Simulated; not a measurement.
# Simulated XPS, UPS and emission spectra of RbNO3

Wanted: projected DOS of RbNO3, weighted into photoemission and X-ray emission spectra, at several levels of theory.

Calculated with an electronic-structure code; DFT, PBEsol, plane-wave PAW, default files, scalar-relativistic, in the first sound run; inputs show where later runs differ.

This is a report of a sequence of runs, with most program output left out.

### Step 1. Set-up

It takes space group R3m (No. 160, trigonal). Conventional cell: a = 5.639 Å, b = 5.639 Å, c = 10.381 Å, α = 90.00°, β = 90.00°, γ = 120.00°. Nearest to Rb lie 9 O at 2.92 to 3.13 Å. O has 1 N at 1.27 Å and 3 Rb at 2.92 to 3.13 Å nearest. N has 3 O at 1.27 Å nearest. Farther neighbours and most contacts between anions are not listed.

### Step 2. The base run

The base run gives the projected DOS, from which the spectra are built. The DOS is taken on a denser mesh than the density.

File input.yaml:

```yaml
crystal:
  lattice:
    - [2.8197236477, 1.627968207, 3.4602663446]
    - [-2.8197236477, 1.627968207, 3.4602663446]
    - [0.0, -3.255936414, 3.4602663446]
  atoms:
    - { symbol: Rb, position: [0.505086, 0.505086, 0.505086] }
    - { symbol: O, position: [0.0951, 0.0951, 0.705558] }
    - { symbol: O, position: [0.705558, 0.0951, 0.0951] }
    - { symbol: O, position: [0.0951, 0.705558, 0.0951] }
    - { symbol: "N", position: [0.966257, 0.966257, 0.966257] }
kpoints:
  mp_grid: { grid: [6, 6, 6] }
  band_path:
    path:
      - [[0.0, 0.0, 0.0], [0.5, 0.5, 0.5], [0.685769, 0.314231, 0.5]]
      - [[0.5, -0.314231, 0.314231], [0.5, 0.0, 0.0], [0.0, 0.0, 0.0], [0.407116, -0.407116, 0.0]]
      - [[0.592884, 0.0, 0.407116], [0.5, 0.0, 0.5], [0.0, 0.0, 0.0]]
    npoints: 12
scf:
  occupations: { method: fermi_dirac, width: 0.02 }
  n_extra_bands: 14
hamiltonian:
  xc: pbesol
  pseudopotentials: { kind: paw }
output:
  forces: true
  stress: true
  dos:
    projected: true
    de: 0.05
    e_range: [-30, 12]
    nscf_kmesh: { grid: [10, 10, 10] }
  fatbands: true
```

Launch:

```bash
> dft run input.yaml --threads 2 --pin off --max-ram 4096MiB --backend cpu --events-out ev --progress --plain --runs-dir out
```

Run time: 28 s. Hardware: 2 threads of Arm Neoverse V1, shared host; peak memory 0.42 GiB.

Numbers from this step:

```yaml
free_energy: -5275.8055 eV
fermi_energy: 2.954 eV
symmetry_operations: 6
pressure: -2.094 GPa
gap_on_the_k_mesh: 3.030 eV
zero_of_energy: valence-band maximum
share_of_occupied_states_in_no_projected_shell: 0.0065 of the occupied states in the window
gap_on_the_path: 3.030 eV
least_direct_gap_on_the_path: 3.030 eV
valence_top_on_path: 0 eV
```

The electronic bands at the labelled points (eV, zero at the valence-band maximum; v1 is the highest filled band, c1 the lowest empty one):

| point | v4 | v3 | v2 | v1 | c1 | c2 |
| --- | --- | --- | --- | --- | --- | --- |
| Γ | -1.90 | -1.86 | -1.86 | -0.05 | 3.49 | 4.69 |
| halfway | -2.01 | -1.67 | -1.67 | -0.03 | 3.15 | 6.01 |
| T | -2.00 | -1.60 | -1.60 | 0.00 | 3.03 | 6.93 |
| halfway | -1.99 | -1.64 | -1.60 | -0.04 | 3.12 | 7.00 |
| H2 | -1.98 | -1.71 | -1.62 | -0.14 | 3.30 | 7.09 |
| jump to H0 | -1.98 | -1.71 | -1.62 | -0.14 | 3.30 | 7.09 |
| halfway | -1.99 | -1.78 | -1.65 | -0.27 | 3.46 | 6.82 |
| L | -2.05 | -1.73 | -1.68 | -0.28 | 3.43 | 6.59 |
| halfway | -2.00 | -1.77 | -1.77 | -0.17 | 3.45 | 5.45 |
| Γ | -1.90 | -1.86 | -1.86 | -0.05 | 3.49 | 4.69 |
| halfway | -1.95 | -1.81 | -1.73 | -0.23 | 3.49 | 5.77 |
| S0 | -1.98 | -1.80 | -1.63 | -0.23 | 3.44 | 6.84 |
| jump to S2 | -1.98 | -1.80 | -1.63 | -0.23 | 3.44 | 6.84 |
| halfway | -1.96 | -1.81 | -1.62 | -0.20 | 3.43 | 6.85 |
| F | -1.95 | -1.82 | -1.62 | -0.19 | 3.43 | 6.85 |
| halfway | -1.93 | -1.81 | -1.73 | -0.14 | 3.39 | 5.80 |
| Γ | -1.90 | -1.86 | -1.86 | -0.05 | 3.49 | 4.69 |

Of the projections kept (Rb s, Rb p, O s, O p, N s, N p, not projected), the largest for each band there; the rest of the weight can lie on other orbitals:

| point | v4 | v3 | v2 | v1 | c1 | c2 |
| --- | --- | --- | --- | --- | --- | --- |
| Γ | O p 0.97 | O p 0.99 | O p 0.99 | O p 1.00 | O p 0.59 | Rb s 0.77 |
| T | O p 0.97 | O p 0.99 | O p 0.99 | O p 1.00 | O p 0.49 | not projected 0.40 |
| H2 | O p 0.97 | O p 0.98 | O p 0.99 | O p 0.99 | O p 0.57 | not projected 0.86 |
| H0 | O p 0.97 | O p 0.98 | O p 0.99 | O p 0.99 | O p 0.57 | not projected 0.86 |
| L | O p 0.98 | O p 0.98 | O p 0.98 | O p 0.99 | O p 0.57 | not projected 0.61 |
| Γ | O p 0.97 | O p 0.99 | O p 0.99 | O p 1.00 | O p 0.59 | Rb s 0.77 |

The DOS has structure finer than the step of the table below, so its rows give means over 2 eV, whole bins alone (the curve runs from -26.9 to 13.3 eV). Peaks (eV: height): total -19.9: 40, -8.7: 24.5, -7.0: 28.0, -2.0: 20.7; O 2p -7.0: 14.5, -2.0: 20.2, -1.7: 17.3, -0.2: 10.4; Rb 4p -8.7: 22.4; O 2s -25.4: 7.89, -19.9: 23.9, -9.6: 3.15, -7.0: 7.10; N 2p -19.9: 13.6, -7.6: 8.88, -7.0: 4.07, 3.4: 3.74.

* holds the states left over by the projection beside any projected weight of its own. DOS against E, zero at the valence-band maximum; means over each step; 7 of 9 lines; values in states/eV/cell:

| E (eV) | total | O 2p | Rb 4p | O 2s | N 2p | Rb 5p* | N 2s |
| --- | --- | --- | --- | --- | --- | --- | --- |
| -24 | 1.000 | 0.00443 | 0 | 0.00200 | 9.5e-4 | 0 | 0.00220 |
| -22 | 0 | 0 | 0 | 0 | 0 | 0 | 0 |
| -20 | 2.00 | 0.0986 | 8.1e-4 | 1.20 | 0.681 | 0 | 0 |
| -18 | 0 | 0 | 0 | 0 | 0 | 0 | 0 |
| -16 | 0 | 0 | 0 | 0 | 0 | 0 | 0 |
| -14 | 0 | 0 | 0 | 0 | 0 | 0 | 0 |
| -12 | 0 | 0 | 0 | 0 | 0 | 0 | 0 |
| -10 | 1.000 | 0.289 | 0.207 | 0.378 | 0.00185 | 0.00875 | 0.0867 |
| -8 | 4.76 | 0.966 | 2.68 | 0.340 | 0.715 | 0.0260 | 0.0246 |
| -6 | 1.24 | 0.640 | 0.0734 | 0.318 | 0.180 | 0.0184 | 5.2e-5 |
| -4 | 0 | 0 | 0 | 0 | 0 | 0 | 0 |
| -2 | 4.00 | 3.89 | 0 | 0.00192 | 0.00179 | 0.0730 | 2.7e-5 |
| 0 | 1.00 | 0.993 | 0 | 1.7e-4 | 1.1e-4 | 0.00695 | 3.5e-5 |
| 2 | 6.3e-4 | 3.2e-4 | 0 | 0 | 2.2e-4 | 1.7e-5 | 0 |
| 4 | 1.01 | 0.567 | 0 | 0.00363 | 0.366 | 0.0389 | 2.5e-4 |
| 6 | 0.926 | 0.0501 | 0 | 0.0495 | 0.0125 | 0.370 | 0.0282 |
| 8 | 2.47 | 0.235 | 0 | 0.0604 | 0.0734 | 1.67 | 0.189 |
| 10 | 3.75 | 0.277 | 0 | 0.0393 | 0.0821 | 3.01 | 0.180 |
| 12 | 2.90 | 0.219 | 0 | 0.0535 | 0.189 | 2.38 | 0.0392 |

Sums over each group's atoms; a table of it gives point samples, which can step over narrow peaks. The DOS of the group by E, zero at the valence-band maximum; values in states/eV:

| E (eV) | O2: O 2p | Rb1: Rb 4p | O2: O 2s | N5: N 2p | N5: N 2s | Rb1: Rb 5s | Rb1: Rb 4s |
| --- | --- | --- | --- | --- | --- | --- | --- |
| -22 | 0 | 0 | 0 | 0 | 0 | 0 | 0 |
| -20 | 0.229 | 0 | 2.78 | 1.58 | 1.5e-5 | 0.0129 | 0 |
| -18 | 0 | 0 | 0 | 0 | 0 | 0 | 0 |
| -16 | 0 | 0 | 0 | 0 | 0 | 0 | 0 |
| -14 | 0 | 0 | 0 | 0 | 0 | 0 | 0 |
| -12 | 0 | 0 | 0 | 0 | 0 | 0 | 0 |
| -10 | 0.0415 | 0 | 0.0513 | 1.4e-4 | 0.0115 | 0.00425 | 0 |
| -8 | 0 | 0 | 0 | 0 | 0 | 0 | 0 |
| -6 | 0 | 0 | 0 | 0 | 0 | 0 | 0 |
| -4 | 0 | 0 | 0 | 0 | 0 | 0 | 0 |
| -2 | 12.1 | 0 | 0.00547 | 0.00804 | 8.4e-5 | 0.0577 | 0 |
| 0 | 2.09 | 0 | 2.2e-4 | 2.3e-4 | 7.5e-6 | 3.1e-6 | 0 |
| 2 | 0 | 0 | 0 | 0 | 0 | 0 | 0 |
| 4 | 0 | 0 | 0 | 0 | 0 | 0 | 0 |
| 6 | 0.0387 | 0 | 0.0578 | 0.00557 | 0.0144 | 0.415 | 0 |
| 8 | 0.101 | 0 | 0.0293 | 0.0415 | 0.0703 | 0.105 | 0 |
| 10 | 0.232 | 0 | 0.0379 | 0.0823 | 0.125 | 0.0878 | 0 |
| 12 | 0.171 | 0 | 0.0430 | 0.150 | 0.0188 | 0.0142 | 0 |

This run's widths, added to any smearing of the DOS itself: Gaussian 0.45 eV, Lorentzian 0.05 eV plus 0.08 an eV of depth. Table of intensity by binding energy, zero at the valence-band maximum; values in % of the maximum within 13 eV:

| binding energy (eV) | 40.8 eV | 1486.7 eV | 9251.7 eV |
| --- | --- | --- | --- |
| -1 | 0.685 | 0.393 | 0.350 |
| 0 | 29.3 | 3.87 | 0.786 |
| 1 | 6.07 | 1.21 | 0.594 |
| 2 | 91.5 | 11.7 | 2.19 |
| 3 | 3.57 | 1.29 | 0.933 |
| 4 | 1.44 | 1.44 | 1.28 |
| 5 | 1.76 | 2.37 | 2.11 |
| 6 | 4.95 | 5.90 | 4.85 |
| 7 | 34.0 | 30.9 | 22.6 |
| 8 | 18.5 | 46.1 | 44.4 |
| 9 | 15.3 | 75.0 | 74.1 |
| 10 | 6.71 | 20.8 | 18.3 |
| 11 | 1.66 | 5.22 | 4.89 |
| 12 | 0.844 | 2.55 | 2.51 |
| 13 | 0.582 | 1.69 | 1.74 |
| 14 | 0.487 | 1.37 | 1.46 |
| 15 | 0.482 | 1.31 | 1.42 |
| 16 | 0.569 | 1.48 | 1.58 |
| 17 | 0.823 | 2.01 | 2.00 |
| 18 | 1.56 | 3.50 | 3.07 |
| 19 | 4.25 | 8.77 | 6.44 |
| 20 | 8.09 | 16.3 | 11.4 |
| 21 | 3.25 | 7.73 | 7.69 |
| 22 | 1.44 | 5.59 | 9.17 |
| 23 | 1.12 | 8.48 | 18.3 |
| 24 | 1.56 | 18.8 | 44.3 |
| 25 | 2.79 | 21.4 | 44.5 |
| 26 | 2.24 | 11.3 | 19.2 |

Maxima picked by a test of local sharpness, so broad peaks and shoulders can be missing; peaks within 0.45 eV of a curve's cut are left out. Valence peaks, by row:

| photon energy (eV) | binding energy (eV) | height (% of the maximum within 13 eV) | main shell | its share (%) |
| --- | --- | --- | --- | --- |
| 40.8 | 19.87 | 8.25 | N 2p | 58.71 |
| 40.8 | 8.571 | 19.47 | Rb 4p | 52.66 |
| 40.8 | 7.071 | 34.42 | O 2p | 65.76 |
| 40.8 | 1.871 | 100 | O 2p | 99.8 |
| 40.8 | 0.1714 | 41.76 | O 2p | 99.77 |
| 1487 | 24.57 | 23.27 | Rb 4s | 78.92 |
| 1487 | 19.87 | 16.6 | O 2s | 90.56 |
| 1487 | 8.621 | 100 | Rb 4p | 93.11 |
| 1487 | 7.071 | 31.33 | O 2s | 45.35 |
| 1487 | 1.871 | 12.68 | O 2p | 93.24 |
| 1487 | 0.1714 | 5.371 | O 2p | 91.88 |
| 9252 | 24.47 | 53.19 | Rb 4s | 95.15 |
| 9252 | 19.92 | 11.47 | O 2s | 76.27 |
| 9252 | 8.621 | 100 | Rb 4p | 96.2 |

The intensity has structure finer than the step of the table below, so its rows give means over 1 eV, whole bins alone (the curve runs from -26.9 to 1.40 eV). Peaks (eV: height): O K -7.1: 25.6, -1.9: 99.7, -0.2: 34.5; O K, E along x -7.0: 32.0, -2.0: 77.5, -0.2: 49.3; O K, E along y -7.0: 32.0, -2.0: 77.5, -0.2: 49.3; O K, E along z -7.6: 21.3, -1.7: 164; N K -19.9: 51.7, -7.4: 99.8.

Shapes are the site's partial DOS without matrix elements, which overweights lines from ligand s bands. Table of intensity by emission energy less the core level's binding energy, zero at the valence-band maximum; means over each step; 7 of 8 lines; values in % of the unpolarised maximum:

| emission energy less the core level's binding energy (eV) | O K | O K, E along x | O K, E along y | O K, E along z | N K | N K, E along x | N K, E along y |
| --- | --- | --- | --- | --- | --- | --- | --- |
| -26 | 1.26 | 1.87 | 1.87 | 0.0429 | 1.22 | 1.75 | 1.75 |
| -25 | 1.44 | 2.13 | 2.13 | 0.0594 | 1.73 | 2.51 | 2.51 |
| -24 | 0.814 | 1.19 | 1.19 | 0.0637 | 2.60 | 3.81 | 3.81 |
| -23 | 0.462 | 0.666 | 0.666 | 0.0547 | 4.38 | 6.46 | 6.46 |
| -22 | 0.416 | 0.597 | 0.597 | 0.0533 | 9.02 | 13.4 | 13.4 |
| -21 | 0.674 | 0.983 | 0.983 | 0.0573 | 24.1 | 36.1 | 36.1 |
| -20 | 1.14 | 1.67 | 1.67 | 0.0642 | 47.9 | 71.7 | 71.7 |
| -19 | 0.786 | 1.14 | 1.14 | 0.0731 | 31.1 | 46.4 | 46.4 |
| -18 | 0.382 | 0.531 | 0.531 | 0.0848 | 11.5 | 17.0 | 17.0 |
| -17 | 0.264 | 0.346 | 0.346 | 0.101 | 5.29 | 7.67 | 7.67 |
| -16 | 0.241 | 0.301 | 0.301 | 0.122 | 3.13 | 4.35 | 4.35 |
| -15 | 0.260 | 0.314 | 0.314 | 0.152 | 2.20 | 2.85 | 2.85 |
| -14 | 0.315 | 0.375 | 0.375 | 0.195 | 1.79 | 2.08 | 2.08 |
| -13 | 0.429 | 0.511 | 0.511 | 0.265 | 1.69 | 1.68 | 1.68 |
| -12 | 0.683 | 0.831 | 0.831 | 0.388 | 1.90 | 1.53 | 1.53 |
| -11 | 1.54 | 1.99 | 1.99 | 0.653 | 2.67 | 1.66 | 1.66 |
| -10 | 5.14 | 6.95 | 6.95 | 1.52 | 5.41 | 2.55 | 2.55 |
| -9 | 8.03 | 9.43 | 9.43 | 5.23 | 17.6 | 5.92 | 5.92 |
| -8 | 13.6 | 12.3 | 12.3 | 16.2 | 66.4 | 17.8 | 17.8 |
| -7 | 22.7 | 27.8 | 27.8 | 12.5 | 78.1 | 52.9 | 52.9 |
| -6 | 7.35 | 9.63 | 9.63 | 2.79 | 18.9 | 17.3 | 17.3 |
| -5 | 2.30 | 2.61 | 2.61 | 1.69 | 4.76 | 3.49 | 3.49 |
| -4 | 2.51 | 2.53 | 2.53 | 2.49 | 2.27 | 1.57 | 1.57 |
| -3 | 14.6 | 15.8 | 15.8 | 12.4 | 1.43 | 1.01 | 1.01 |
| -2 | 81.7 | 63.7 | 63.7 | 118 | 1.21 | 0.970 | 0.970 |
| -1 | 33.1 | 22.6 | 22.6 | 54.1 | 0.745 | 0.558 | 0.558 |
| 0 | 25.6 | 36.3 | 36.3 | 4.17 | 0.555 | 0.425 | 0.425 |

The spectra weight each projected shell by its atomic cross section (Dirac–Hartree–Slater) and angular factor, for unpolarised light with the analyser at 45° from the beam. Broadening, on top of any smearing of the DOS itself: a Gaussian of 0.45 eV and a Lorentzian of 0.05 eV plus 0.08 times the binding energy (full widths), Fermi edge at 20 K. Curves are cut 10 eV under the photon energy, above any shell that the free atom's threshold puts out of reach, or at the lower edge of the window: 26.9 eV at 40.8 eV, 26.9 eV at 1486.7 eV and 26.9 eV at 9251.7 eV. A star in tables and legends marks shells that hold the states left over by the projection (0.7 % of the filled ones), a stand-in for orbitals that the files don't project on. Dipole terms alone, which is rough above 3 keV; no background, satellites or final-state effects.

How the area divides among the shells (%):

| shell | 40.8 eV | 1486.7 eV | 9251.7 eV |
| --- | --- | --- | --- |
| Rb 4s | 0.2 | 16.8 | 40.6 |
| Rb 4p | 7.6 | 47.8 | 43.7 |
| O 2s | 5.9 | 25.8 | 13.4 |
| O 2p | 71.9 | 5.9 | 0.5 |
| N 2s | 1.4 | 3.0 | 1.4 |
| N 2p | 12.9 | 0.6 | 0.0 |

Cross sections used, in Mb an electron:

| shell | 40.8 eV | 1486.7 eV | 9251.7 eV |
| --- | --- | --- | --- |
| Rb 4s | 0.043 | 0.0017 | 4.1e-5 |
| Rb 4p | 0.44 | 0.0014 | 1.2e-5 |
| O 2s | 0.40 | 9.4e-4 | 4.8e-6 |
| O 2p | 1.6 | 6.3e-5 | 5.3e-8 |
| N 2s | 0.52 | 5.8e-4 | 2.6e-6 |
| N 2p | 1.3 | 2.8e-5 | 2.1e-8 |

At this level the gap is 3.03 eV on the path.

### Step 3. With spin–orbit coupling

This step: DFT, PBEsol, plane-wave PAW, default files, with spin-orbit coupling.

Spin–orbit coupling splits and shifts levels of heavy atoms, so the bands are solved again with spinors.

Edit input.yaml of step 2 so:

```diff
@@ -21,6 +21,6 @@
   occupations: { method: fermi_dirac, width: 0.02 }
-  n_extra_bands: 14
+  n_extra_bands: 28
 hamiltonian:
   xc: pbesol
-  pseudopotentials: { kind: paw }
+  pseudopotentials: { kind: paw_fr }
 output:
@@ -33,2 +33,6 @@
     nscf_kmesh: { grid: [10, 10, 10] }
+    method: { smearing: { sigma: 0.08, scheme: gaussian } }
   fatbands: true
+magnetization:
+  noncollinear: true
+  spin_orbit: true
```

Elapsed: 3 min, on 2 threads; peak memory 0.84 GiB; 5.9 min of CPU time.

Numbers from this step:

```
free energy : -5276.3128 eV
```

The electronic bands at the labelled points (eV, zero at the valence-band maximum; v1 is the highest filled band, c1 the lowest empty one):

| point | v4 | v3 | v2 | v1 | c1 | c2 | c3 | c4 |
| --- | --- | --- | --- | --- | --- | --- | --- | --- |
| Γ | -1.86 | -1.86 | -0.05 | -0.05 | 3.49 | 3.49 | 4.69 | 4.69 |
| halfway | -1.67 | -1.66 | -0.03 | -0.03 | 3.15 | 3.15 | 6.01 | 6.01 |
| T | -1.59 | -1.59 | 0.00 | 0.00 | 3.03 | 3.03 | 6.93 | 6.93 |
| halfway | -1.60 | -1.60 | -0.04 | -0.04 | 3.11 | 3.12 | 7.00 | 7.00 |
| H2 | -1.62 | -1.62 | -0.14 | -0.14 | 3.29 | 3.30 | 7.09 | 7.10 |
| jump to H0 | -1.62 | -1.62 | -0.14 | -0.14 | 3.29 | 3.30 | 7.09 | 7.10 |
| halfway | -1.65 | -1.65 | -0.27 | -0.27 | 3.46 | 3.46 | 6.81 | 6.82 |
| L | -1.68 | -1.68 | -0.28 | -0.28 | 3.43 | 3.43 | 6.59 | 6.59 |
| halfway | -1.77 | -1.77 | -0.17 | -0.17 | 3.45 | 3.45 | 5.44 | 5.45 |
| Γ | -1.86 | -1.86 | -0.05 | -0.05 | 3.49 | 3.49 | 4.69 | 4.69 |
| halfway | -1.74 | -1.73 | -0.23 | -0.23 | 3.49 | 3.49 | 5.77 | 5.77 |
| S0 | -1.63 | -1.63 | -0.23 | -0.22 | 3.44 | 3.44 | 6.83 | 6.84 |
| jump to S2 | -1.63 | -1.63 | -0.23 | -0.22 | 3.44 | 3.44 | 6.83 | 6.84 |
| halfway | -1.62 | -1.62 | -0.20 | -0.20 | 3.43 | 3.43 | 6.85 | 6.85 |
| F | -1.62 | -1.62 | -0.19 | -0.19 | 3.43 | 3.43 | 6.85 | 6.85 |
| halfway | -1.73 | -1.73 | -0.14 | -0.14 | 3.39 | 3.39 | 5.80 | 5.81 |
| Γ | -1.86 | -1.86 | -0.05 | -0.05 | 3.49 | 3.49 | 4.69 | 4.69 |

Of the projections kept (Rb s, Rb p, O s, O p, N s, N p, not projected), the largest for each band there; the rest of the weight can lie on other orbitals:

| point | v4 | v3 | v2 | v1 | c1 | c2 | c3 | c4 |
| --- | --- | --- | --- | --- | --- | --- | --- | --- |
| Γ | O p 0.99 | O p 0.99 | O p 1.00 | O p 1.00 | O p 0.59 | O p 0.59 | Rb s 0.77 | Rb s 0.77 |
| T | O p 0.99 | O p 0.99 | O p 1.00 | O p 1.00 | O p 0.49 | O p 0.49 | not projected 0.40 | not projected 0.40 |
| H2 | O p 0.99 | O p 0.99 | O p 0.99 | O p 0.99 | O p 0.57 | O p 0.57 | not projected 0.86 | not projected 0.86 |
| H0 | O p 0.99 | O p 0.99 | O p 0.99 | O p 0.99 | O p 0.57 | O p 0.57 | not projected 0.86 | not projected 0.86 |
| L | O p 0.98 | O p 0.98 | O p 0.99 | O p 0.99 | O p 0.57 | O p 0.57 | not projected 0.61 | not projected 0.61 |
| Γ | O p 0.99 | O p 0.99 | O p 1.00 | O p 1.00 | O p 0.59 | O p 0.59 | Rb s 0.77 | Rb s 0.77 |

This run's widths, added to any smearing of the DOS itself: Gaussian 0.2 eV, Lorentzian 0.05 eV plus 0.03 an eV of depth. The intensity by binding energy, zero at the valence-band maximum; values in % of the maximum within 13 eV:

| binding energy (eV) | 150 eV | 1486.7 eV | 2984.3 eV | 5950 eV |
| --- | --- | --- | --- | --- |
| 0 | 21.2 | 2.28 | 0.972 | 0.499 |
| 2 | 87.0 | 9.24 | 3.92 | 2.02 |
| 4 | 0.640 | 0.482 | 0.437 | 0.427 |
| 6 | 2.27 | 2.05 | 1.83 | 1.74 |
| 8 | 15.1 | 38.0 | 37.5 | 37.3 |
| 10 | 9.52 | 15.7 | 14.6 | 14.1 |
| 12 | 0.502 | 0.887 | 0.850 | 0.857 |
| 14 | 0.315 | 0.459 | 0.439 | 0.463 |
| 16 | 0.423 | 0.494 | 0.457 | 0.491 |
| 18 | 1.34 | 1.26 | 1.06 | 1.06 |
| 20 | 34.9 | 28.7 | 22.0 | 19.1 |
| 22 | 1.46 | 2.03 | 2.17 | 2.82 |
| 24 | 5.57 | 18.6 | 24.7 | 37.5 |
| 26 | 6.39 | 7.25 | 7.08 | 8.52 |

Spectra as before, but with a recipe of its own (widths, and in some runs the light), which changes peak heights and what is resolved: Gaussian 0.2 eV, Lorentzian 0.05 eV plus 0.03 times the binding energy, linear light, analyser at 54.7°, Fermi edge at 77 K; some photon energies differ too.

The two runs compared:

| quantity | this run | base run | difference |
| --- | --- | --- | --- |
| gap on the path (eV) | 3.0305 | 3.0304 | 1.0e-4 |
| least direct gap on the path (eV) | 3.0305 | 3.0304 | 1.0e-4 |
| gap on the k-mesh (eV) | 3.0305 | 3.0304 | 5.9e-5 |

(Continued in part 2 of 2.)

[Logs are printed without paths, hosts, clocks, repeated set-up lines and the standing remarks that a program may print on its own settings, such as how far it seeks lower states.]

[Hosts, paths, dates, database ids (printed as entryN), source tags and the programs' standing remarks are cut or masked in the printed files.]

[Maps of the electrostatic potential energy from the program leave out the sawtooth potential of an applied field or a dipole correction, so their vacuum need not be flat; work functions include it.]

[Peak lists hold at most the 14 tallest peaks of each spectrum; further lines can be left out.]
